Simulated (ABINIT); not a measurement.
# WS2 (Tungstenite): G0W0 with and without spin-orbit coupling, part 2 of 2

Aim: spinor G0W0 for WS2 (Tungstenite) beside the scalar-relativistic result.

ABINIT 10.8.3; PBE and many-body steps on it, plane waves. Known limits of the many-body steps: not at the basis limit; screening head approximate; no spin-orbit coupling in some runs; coarse k mesh.

So far. Step 4 (Scalar-relativistic): The gap on the mesh goes from 1.31 eV to 2.01 eV, a correction of +0.71 eV. Step 5 (Empty states on the mesh, 3×3×1 mesh, 266 bands): On this mesh the gap is 1.233 eV.

### Step 7. With spin-orbit coupling

This step: G0W0 on PBE with spin-orbit coupling, plane waves, norm-conserving pseudopotentials.

run.abi

```
acell 3*1.0 Angstrom
rprim 
  3.153199999992 0.000000000002 0.000000000000
  -1.576599999998 2.730751303206 0.000000000000
  0.000000000000 0.000000000000 12.323000000000
ntypat 2
znucl 74 16
natom 6
typat 1 1 2 2 2 2
xred 
  0.333333333333 0.666666666667 0.250000000000
  0.666666666667 0.333333333333 0.750000000000
  0.333333333333 0.666666666667 0.622500000000
  0.666666666667 0.333333333333 0.122500000000
  0.333333333333 0.666666666667 0.877500000000
  0.666666666667 0.333333333333 0.377500000000
pp_dirpath "pseudos"
pseudos "W.upf, S.upf"
ecut 31
nspinor 2
ngkpt 3 3 1
nshiftk 1
shiftk 0 0 0
kptopt 1
chksymbreak 0
istwfk *1
occopt 1
irdwfk 1
optdriver 4
nband 242
gwcalctyp 0
ecutsigx 31
symsigma 0
nkptgw 2
kptgw 
  0.0000000000 0.0000000000 0.0000000000
  0.3333333333 0.3333333333 0.0000000000
bdgw 
  49 56
  49 56
ecuteps 4.4
irdscr 1
ppmodel 1
indata_prefix "in"
outdata_prefix "out"
tmpdata_prefix "tmp"
```

Launch:

```console
> OMP_NUM_THREADS=1 mpirun -n 8 abinit run.abi > log
```

Numbers of over 12 decimals in the logs are rounded to 6 here.

The program printed:

```text
.Version 10.8.3 of ABINIT. v10.8.2 released Aug 2026.

 Symmetries : space group P6_3/m m c (#194); Bravais hP (primitive hexag.)
[... echo of the input left out ...]
== DATASET  1 ==================================================================
-   mpi_nproc: 8, omp_nthreads: 1 (-1 if OMP is not activated)

--- !DatasetInfo
iteration_state: {dtset: 1, }
dimensions: {natom: 6, nkpt: 3, mband: 242, nsppol: 1, nspinor: 2, nspden: 1, mpw: 5917, }
cutoff_energies: {ecut:  31.0, pawecutdg:  -1.0, }
electrons: {nelect:   5.20000000E+01, charge:   0.00000000E+00, occopt:   1.00000000E+00, tsmear:   1.00000000E-02, }

 SIGMA: Calculation of the GW corrections

 Based on a program developped by R.W. Godby, V. Olevano, G. Onida, and L. Reining.
 Incorporated in ABINIT by V. Olevano, G.-M. Rignanese, and M. Torrent.
.Using double precision arithmetic ; gwpc =  8

[... cell and pseudopotentials left out ...]
--------------------------------------------------------------------------------

 ==== K-mesh for the wavefunctions ====
 Number of points in the irreducible wedge :     3
[... list of points left out ...]
 Together with 24 symmetry operations and time-reversal symmetry
 yields     9 points in the full Brillouin Zone.

 ==== Q-mesh for screening function ====
 Number of points in the irreducible wedge :     3
[... list of points left out ...]
 Together with 24 symmetry operations and time-reversal symmetry
 yields     9 points in the full Brillouin Zone.

 vcoul_init : cutoff-mode = AUXILIARY_FUNCTION
 q-points for optical limit:   1
     1)      0.000010    0.000020    0.000030
 setmesh: FFT mesh size selected  =    25x   25x  120
          total number of points  =        75000

 Number of electrons calculated from density =   52.0000; Expected =   52.0000
[...]
number of omega for Sigma on real axis              0
 max omega for Sigma on real axis  [eV]           0.00
 zcut for avoiding poles [eV]                     0.10

 EPSILON^-1 parameters (SCR file):
 dimension of the eps^-1 matrix on file            315
 dimension of the eps^-1 matrix used               315
 number of plane-waves for wavefunctions          5885
 number of bands                                   242
 number of q-points in IBZ                           3
 number of frequencies                               2
 number of real frequencies                          1
 number of imag frequencies                          1

 matrix elements of self-energy operator (all in [eV])

 Perturbative Calculation

--- !SelfEnergy_ee
iteration_state: {dtset: 1, }
kpoint     : [   0.000,    0.000,    0.000, ]
spin       : 1
KS_gap     :    2.187
QP_gap     :    2.587
Delta_QP_KS:    0.400
data: !SigmaeeData |
     Band     E0 <VxcDFT>   SigX SigC(E0)      Z dSigC/dE  Sig(E)    E-E0       E
       49   8.334 -14.394 -15.648   1.527   0.792  -0.263 -14.178   0.216   8.549
       50   8.334 -14.394 -15.648   1.527   0.792  -0.263 -14.178   0.216   8.549
       51   9.534 -15.518 -16.393   1.316   0.788  -0.269 -15.170   0.348   9.882
[...]
--- !SelfEnergy_ee
iteration_state: {dtset: 1, }
kpoint     : [   0.333,    0.333,    0.000, ]
spin       : 1
KS_gap     :    1.649
QP_gap     :    2.395
Delta_QP_KS:    0.746
data: !SigmaeeData |
     Band     E0 <VxcDFT>   SigX SigC(E0)      Z dSigC/dE  Sig(E)    E-E0       E
[...]
55  10.814 -16.345 -11.258  -3.762   0.790  -0.265 -15.298   1.047  11.861
       56  10.814 -16.345 -11.258  -3.762   0.790  -0.265 -15.298   1.047  11.861

== END DATASET(S) ==============================================================
================================================================================

 -outvars: echo values of variables after computation  --------
           etotal      0.0000000000E+00
            nband         242
             nkpt           3
          spgroup         194
 [... the other variables as echoed above ...]

 Calculation completed.
```

Wall time 54 s (8 MPI ranks of Arm Neoverse V1, shared host); peak memory 2 GiB.

Numbers from this step:

```
G0W0 gap on the points computed              : 1.921 eV
starting gap on the mesh                     : 1.233 eV
k of the valence top                         : 0, 0, 0
k of the conduction bottom                   : 0.3333, 0.3333, 0
Z at the valence top                         : 0.788
Z at the conduction bottom                   : 0.791
least direct G0W0 gap on the computed points : 2.395 eV
```

Against G0W0 in ABINIT (3×3×1 mesh, 121 bands, screening to 119.7 eV, Godby-Needs plasmon pole), the gap moves by −0.090 eV.

### Step 8. Side by side

Times are wall times on 8 MPI ranks of Arm Neoverse V1, shared host, good to a factor of about two. A run's time includes the screening step that it read.

```tsv
run	mesh	bands	screening cutoff (eV)	DFT gap (eV)	gap on the mesh (eV)	direct (eV)	ε∞ used	time
scalar-relativistic	3×3×1	121	119.7	1.305	2.011	2.569	18.10	14 s
with spin-orbit coupling	3×3×1	242	119.7	1.233	1.921	2.395	18.98	91 s
```

### Step 9. Outcome

| Property | Result |
| --- | --- |
| scalar-relativistic | 2.011 eV |
| with spin-orbit coupling | 1.921 eV |
| known limits | not at the basis limit; screening head approximate; no spin-orbit coupling in some runs; coarse k mesh |

In words: With spin-orbit coupling: −0.090 eV against scalar-relativistic, −0.072 eV of it in the start. Bands and cutoff are finite, so the gap is not at the basis limit. The miss can reach some tenths of an eV and take either sign; the mesh is an error of its own. In the G0W0 runs levels were corrected at 2 k points alone, so a gap called «on the mesh» is the least over those, and an edge elsewhere would be missed. The 3×3×1 mesh is coarse for this cell, which bears on the long-range parts of exchange and screening. The long-wavelength limit of the screening leaves out the non-local commutator, which shifts ε∞.

[Paths, hosts, dates, memory and timing lines, banners, echoed tables and standing remarks are left out of the program output.]

[Logs are printed without paths, hosts, clocks, repeated set-up lines and the standing remarks that a program may print on its own settings, such as how far it seeks lower states.]

[Runs of the session that timed out or met a known fault of the program may be left out.]

[Hosts, paths, dates, database ids (printed as entryN), source tags and the programs' standing remarks are cut or masked in the printed files.]

[G0W0 gaps are taken among the corrected bands and points alone; a level outside them can change the order at an edge.]

[Where the unnamed code stands beside ABINIT at settings called matched, ABINIT's density can come from a denser mesh and the files from another edition; pairs whose starting gaps differed by over 0.03 eV were left out, so agreement reads better than it is.]
